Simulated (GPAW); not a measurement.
Two runs on WS2 (Tungstenite).

The database entry behind the starting cell differs from later determinations by our own check (an axis about 1.4 % long against later determinations), so it need not match the best structure at ambient conditions.

```
W S
1.0
     3.18000    0.00000    0.00000
    -1.59000    2.75396    0.00000
     0.00000    0.00000   12.50000
W S
2 4
Direct
  0.33333 0.66667 0.25000
  0.66667 0.33333 0.75000
  0.33333 0.66667 0.62500
  0.66667 0.33333 0.12500
  0.33333 0.66667 0.87500
  0.66667 0.33333 0.37500
```

The cell and positions come from the Crystallography Open Database and are kept as given unless a step says otherwise. Spin-orbit coupling is left out unless a run names it.

The first (GPAW, G0W0 on LDA, PAW, 6×6×2 mesh, 248 bands, screening to 100 eV, Godby-Needs plasmon pole) moved the gap on the mesh from 0.97 eV to 1.39 eV.

Q: What gap does the second give (GPAW, G0W0 with rALDA vertex on LDA, PAW, 6×6×2 mesh, 115 bands, screening to 60 eV, Godby-Needs plasmon pole)?

1.38 eV, that is −0.02 eV from the first. 

These stock PAW sets were not made for GW; the filled d or f shell of W lies in the frozen core, which bears on start and correction.

In the G0W0 with rALDA vertex run levels were corrected at 3 k points alone, so a gap called «on the mesh» is the least over those, and an edge elsewhere would be missed.

Measured cost of this study's runs, whether or not they are used above (GPAW, LDA, WS2, 6 atoms, k-mesh 6×6×2, cutoff 450 eV), all on 4 MPI ranks of Intel Xeon 6975P-C (Granite Rapids), shared host:

| run | bands | screening cutoff | frequencies | wall time |
| --- | --- | --- | --- | --- |
| states at fixed density | 258 | – | – | 36 s |
| GW | 248 | 100 eV | plasmon pole | 21 min |
| GW | 115 | 60 eV | plasmon pole | 4.5 min |

Each time is that of one step. Some steps read the files of earlier runs, which need not all be listed here.

[Paths, hosts, dates, memory and timing lines, banners, echoed tables and standing remarks are left out of the program output.]

[Logs are printed without paths, hosts, clocks, repeated set-up lines and the standing remarks that a program may print on its own settings, such as how far it seeks lower states.]

[Runs of the session that timed out or met a known fault of the program may be left out.]

[Hosts, paths, dates, database ids (printed as entryN), source tags and the programs' standing remarks are cut or masked in the printed files.]
